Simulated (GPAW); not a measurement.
# How TlSbTe2 absorbs and reflects light, part 2 of 2

Aim: the dielectric function of TlSbTe2, and the optical constants that follow from it.

GPAW 26.7.0; DFT, PBE, plane-wave PAW (GPAW data sets), scalar-relativistic, RPA, optical limit.

So far. Step 2 (Ground state): There are states at the Fermi level within the smearing, so the occupations stay smeared and the carriers get a Drude term.

### 4. Dielectric function, RPA

Local fields let the induced charge screen the field inside the cell, which as a rule lowers ε, most along directions where the density is uneven.

This step: DFT, PBE, plane-wave PAW (GPAW data sets), scalar-relativistic, RPA, optical limit (GPAW 26.7.0).

df.py reads:

```python
from gpaw.response.df import DielectricFunction

df = DielectricFunction('full.gpw', frequencies={'type': 'nonlinear', 'domega0': 0.03, 'omega2': 8},
                        ecut=30,
                        eta=0.1,
                        nbands=40,
                        rate=0.1,
                        txt='df.txt')
for direction in ['x', 'z']:
    df.get_dielectric_function(xc='RPA', direction=direction, filename=f'df_{direction}.csv')
```

Started as:

```bash
$ OMP_NUM_THREADS=1 python df.py
```

The log of the run:

```text
Using integrator: PointIntegrator
NonLinearFrequencyDescriptor(from 0.000 to 43.870 eV, 448 points)
Nonperiodic BCs:  [False False False]
Using integrator: PointIntegrator
NonLinearFrequencyDescriptor(from 0.000 to 43.870 eV, 448 points)
Nonperiodic BCs:  [False False False]
Using integrator: PointIntegrator

Calculating chi0 body with:
    Ground state adapter containing:
    Number of spins: 1
    Number of kpoints: 512
    Number of irreducible kpoints: 65
    Number of completely occupied states: 19
    Number of partially occupied states: 23

    Linear response parametrization:
    q_c: [0.0, 0.0, 0.0]
    Number of frequency points: 448
    Planewave cutoff: 30.0
    Number of bands: 40
    Number of planewaves: 43
    Broadening (eta): 0.1

Integrating chi0 body.

Symmetries of q_c:
    Direct symmetries (Uq -> q): 12
    Indirect symmetries (TUq -> q): 0
In total 12 allowed symmetries.

65 groups of equivalent kpoints. 87.3046875% reduction.

Integral kind: spectral function

Calculating chi0 optical extensions with:
    Ground state adapter containing:
    Number of spins: 1
    Number of kpoints: 512
    Number of irreducible kpoints: 65
    Number of completely occupied states: 19
    Number of partially occupied states: 23

    Linear response parametrization:
    Number of frequency points: 448
    Planewave cutoff: 30.0
    Number of bands: 40
    Number of planewaves: 43
    Broadening (eta): 0.1
Integrating chi0 head and wings.

Symmetries of q_c:
    Direct symmetries (Uq -> q): 12
    Indirect symmetries (TUq -> q): 0
In total 12 allowed symmetries.

65 groups of equivalent kpoints. 87.3046875% reduction.

Integral kind: spectral function wings

Calculating drude chi0 with:
    Number of frequency points:448
    Plasma frequency decay rate: 0.1 eV

    Ground state adapter containing:
    Number of spins: 1
    Number of kpoints: 512
    Number of irreducible kpoints: 65
    Number of completely occupied states: 19
    Number of partially occupied states: 23

Symmetries of q_c:
    Direct symmetries (Uq -> q): 12
    Indirect symmetries (TUq -> q): 0
In total 12 allowed symmetries.

65 groups of equivalent kpoints. 87.3046875% reduction.

Integral kind: intraband
Plasma frequency:
[[0.1 +0.j 0.  +0.j 0.  +0.j]
 [0.  +0.j 0.1 +0.j 0.  +0.j]
 [0.  +0.j 0.  +0.j 0.25+0.j]]
```

Run time: 3 min. Hardware: 1 thread of Arm Neoverse N1, shared host; peak memory 0.44 GiB.

Sum at mesh points, not converged in k. Im ε against photon energy; read off at these points:

```
photon energy (eV)  E ∥ x  E ∥ z
             0.500   7.01   5.89
             0.750   8.81   28.0
             1.000   21.2   21.2
             1.250   35.5   32.2
             1.500   65.7   58.1
             1.591   79.9   72.8
             1.750   62.4   46.2
             2.000   48.4   35.7
             2.250   30.5   39.7
             2.500   20.9   25.7
             2.750   12.2   16.2
             3.000   9.45   10.6
             3.250   7.34   8.76
             3.500   5.60   6.58
             3.750   3.85   4.76
             4.000   3.10   4.05
             4.250   2.89   3.87
             4.500   2.70   3.43
             4.750   2.90   3.12
             5.000   2.39   2.68
             5.250   2.52   2.94
             5.500   2.84   3.55
             5.750   2.15   2.67
             6.000   2.17   2.83
             6.250   2.03   2.22
             6.500   2.98   3.19
             6.750   3.60   3.51
             7.000   3.01   3.29
             7.250   3.40   3.13
             7.500   2.89   2.67
             7.750   2.98   2.79
             8.000   2.99   2.63
             8.250   2.17   2.02
             8.500   1.91   1.62
             8.750   1.58   1.38
             9.000   1.49   1.23
             9.250   1.40   1.22
             9.500   1.34   1.22
             9.750   1.22   1.09
            10.000   1.26   1.08
            10.250   1.29   1.10
            10.500   1.31   1.04
```

Values under 1 per cm are given as 1; sum at mesh points, not converged in k. Table of absorption coefficient by photon energy:

| photon energy (eV) | E ∥ x (1/cm) | E ∥ z (1/cm) |
| --- | --- | --- |
| 0.492 | 26710 | 20411 |
| 1.010 | 1.5e5 | 1.7e5 |
| 1.486 | 6.1e5 | 5.6e5 |
| 1.985 | 1.2e6 | 8.6e5 |
| 2.508 | 1.3e6 | 1.2e6 |
| 3.018 | 1.1e6 | 1.1e6 |
| 3.510 | 1.1e6 | 1.2e6 |
| 3.980 | 1.0e6 | 1.0e6 |
| 4.516 | 8.9e5 | 1.0e6 |
| 4.981 | 8.7e5 | 8.8e5 |
| 5.515 | 9.0e5 | 9.7e5 |
| 6.021 | 7.9e5 | 9.3e5 |
| 6.494 | 7.4e5 | 8.4e5 |
| 6.985 | 9.5e5 | 1.1e6 |
| 7.496 | 1.1e6 | 1.1e6 |
| 8.026 | 1.3e6 | 1.3e6 |
| 8.516 | 1.2e6 | 1.2e6 |
| 9.023 | 1.1e6 | 1.1e6 |
| 9.483 | 1.1e6 | 1.0e6 |
| 10.026 | 1.0e6 | 9.7e5 |
| 10.519 | 1.1e6 | 9.7e5 |

Sum at mesh points, not converged in k. Table of reflectivity at normal incidence by photon energy; read off at these points:

| photon energy (eV) | E ∥ x (%) | E ∥ z (%) |
| --- | --- | --- |
| 0.500 | 53.9 | 55.9 |
| 0.750 | 54.7 | 59.0 |
| 1.000 | 59.2 | 54.9 |
| 1.250 | 62.2 | 60.2 |
| 1.500 | 67.2 | 65.6 |
| 1.750 | 71.2 | 69.4 |
| 2.000 | 72.1 | 62.9 |
| 2.250 | 75.1 | 68.9 |
| 2.500 | 75.9 | 70.8 |
| 2.624 | 77.6 | 72.4 |
| 2.750 | 76.2 | 76.3 |
| 2.819 | 75.7 | 76.8 |
| 3.000 | 73.7 | 70.6 |
| 3.250 | 72.6 | 69.9 |
| 3.500 | 74.2 | 72.7 |
| 3.750 | 74.4 | 71.3 |
| 4.000 | 71.3 | 67.7 |
| 4.250 | 65.1 | 61.0 |
| 4.500 | 58.7 | 62.0 |
| 4.750 | 54.0 | 55.9 |
| 5.000 | 51.3 | 49.1 |
| 5.250 | 41.5 | 41.4 |
| 5.500 | 42.2 | 42.1 |
| 5.615 | 44.1 | 45.2 |
| 5.750 | 41.5 | 44.6 |
| 6.000 | 33.9 | 37.8 |
| 6.250 | 24.0 | 33.7 |
| 6.500 | 20.8 | 25.9 |
| 6.750 | 31.3 | 34.6 |
| 7.000 | 28.9 | 35.6 |
| 7.250 | 33.7 | 38.8 |
| 7.500 | 33.6 | 37.8 |
| 7.750 | 32.9 | 36.9 |
| 8.000 | 40.2 | 44.5 |
| 8.208 | 44.3 | 46.6 |
| 8.250 | 44.3 | 46.7 |
| 8.500 | 42.7 | 48.9 |
| 8.750 | 42.2 | 45.9 |
| 9.000 | 41.3 | 45.1 |
| 9.250 | 37.8 | 38.4 |
| 9.500 | 36.4 | 36.6 |
| 9.750 | 34.9 | 36.9 |
| 10.000 | 31.0 | 33.4 |
| 10.250 | 29.0 | 30.8 |
| 10.500 | 31.2 | 30.9 |

Sum at mesh points, not converged in k. Im ε, E ∥ x against photon energy; read off at these points:

```
photon energy (eV)  without local fields  with local fields
             0.500                  7.25               7.01
             0.750                  9.29               8.81
             1.000                  23.0               21.2
             1.250                  38.5               35.5
             1.500                  71.4               65.7
             1.591                  85.4               79.9
             1.750                  65.0               62.4
             2.000                  50.2               48.4
             2.250                  30.8               30.5
             2.500                  20.7               20.9
             2.750                  12.2               12.2
             3.000                  9.52               9.45
             3.250                  7.23               7.34
             3.500                  5.42               5.60
             3.750                  3.80               3.85
             4.000                  3.08               3.10
             4.250                  3.00               2.89
             4.500                  3.00               2.70
             4.750                  3.29               2.90
             5.000                  2.83               2.39
             5.250                  3.10               2.52
             5.500                  3.48               2.84
             5.750                  2.80               2.15
             6.000                  3.05               2.17
             6.250                  3.16               2.03
             6.500                  5.26               2.98
             6.750                  5.28               3.60
             7.000                  4.68               3.01
             7.250                  4.52               3.40
             7.500                  3.76               2.89
             7.750                  3.71               2.98
             8.000                  3.02               2.99
             8.250                  2.21               2.17
             8.500                  2.01               1.91
             8.750                  1.75               1.58
             9.000                  1.62               1.49
             9.250                  1.66               1.40
             9.500                  1.76               1.34
             9.750                  1.65               1.22
            10.000                  1.55               1.26
            10.250                  1.41               1.29
            10.500                  1.22               1.31
```

The loss function −Im 1/ε at q → 0 has structure finer than the step of the table below, so its rows give means over 0.25 eV, whole bins alone (the curve runs from 0.305 to 10.6 eV). Peaks (eV: height): E ∥ x 6.229: 0.482, 10.165: 0.672; E ∥ z 6.334: 0.410.

Sum at mesh points, not converged in k. Loss function −Im 1/ε at q → 0 against energy loss; means over each step:

```csv
energy loss (eV),E ∥ x,E ∥ z
0.50,0.00371,0.00279
0.75,0.00450,0.00944
1.00,0.00649,0.0121
1.25,0.00853,0.0104
1.50,0.0109,0.0123
1.75,0.0156,0.0211
2.00,0.0189,0.0276
2.25,0.0216,0.0242
2.50,0.0244,0.0275
2.75,0.0296,0.0275
3.00,0.0379,0.0408
3.25,0.0451,0.0481
3.50,0.0479,0.0495
3.75,0.0561,0.0609
4.00,0.0748,0.0804
4.25,0.104,0.106
4.50,0.145,0.116
4.75,0.169,0.150
5.00,0.208,0.206
5.25,0.272,0.248
5.50,0.258,0.223
5.75,0.312,0.249
6.00,0.389,0.287
6.25,0.465,0.365
6.50,0.340,0.322
6.75,0.275,0.263
7.00,0.312,0.268
7.25,0.278,0.261
7.50,0.303,0.292
7.75,0.301,0.290
8.00,0.262,0.254
8.25,0.287,0.274
8.50,0.328,0.301
8.75,0.378,0.368
9.00,0.422,0.429
9.25,0.486,0.527
9.50,0.528,0.557
9.75,0.601,0.618
10.00,0.649,0.700
10.25,0.656,0.737
```

From ε follow the optical constants at some laser and lamp lines:

| wavelength (nm) | n x | k x | R (%) x | 1/α x | n z | k z | R (%) z | 1/α z |
| --- | --- | --- | --- | --- | --- | --- | --- | --- |
| 1550 | 6.77 | 0.664 | 55.5 | 186 nm | 6.65 | 2.112 | 57.8 | 58 nm |
| 1064 | 7.44 | 1.905 | 60.3 | 44 nm | 6.79 | 1.762 | 57.4 | 48 nm |
| 633 | 4.42 | 5.691 | 71.4 | 8.9 nm | 4.19 | 4.299 | 63.1 | 12 nm |
| 450 | 1.43 | 4.249 | 76.1 | 8.4 nm | 1.71 | 4.649 | 76.4 | 7.7 nm |
| 405 | 1.22 | 3.690 | 73.7 | 8.7 nm | 1.48 | 3.669 | 69.8 | 8.8 nm |
| 308 | 0.63 | 2.428 | 70.4 | 10 nm | 0.78 | 2.523 | 67.2 | 9.7 nm |
| 248 | 0.70 | 1.698 | 51.4 | 12 nm | 0.78 | 1.721 | 49.2 | 11 nm |

In reflection the computed colour is light grey: x = 0.304, y = 0.323, luminous reflectivity 71 %.

### 5. Results

In words: At this level (PBE, RPA) TlSbTe2 is a metal. The mesh is too coarse to trust the carriers' weight, the reflectivity or the colour to better than tens of per cent. In reflection the computed colour is light grey: x = 0.304, y = 0.323, luminous reflectivity 71 %. The carriers' damping of 0.1 eV is typed, not computed; it shapes the response at the lowest energies. Spin-orbit coupling is left out although heavy atoms are present. The curves end at 11 eV, about where the summed bands run out. GPAW's carrier term has the form −ωp²/(ω + i·rate)², which damps like twice the rate and fails at low energy, so the curves leave the lowest energies out. The sum runs over mesh points 0.21 Å⁻¹ apart with no interpolation, so peaks are partly noise of the mesh, and the Drude plasma energy, a sum over the Fermi surface, isn't converged.

[Machine, clock and banner lines and Python warnings are left out of the logs.]

[Logs are printed without paths, hosts, clocks, repeated set-up lines and the standing remarks that a program may print on its own settings, such as how far it seeks lower states.]

[Hosts, paths, dates, database ids (printed as entryN), source tags and the programs' standing remarks are cut or masked in the printed files.]
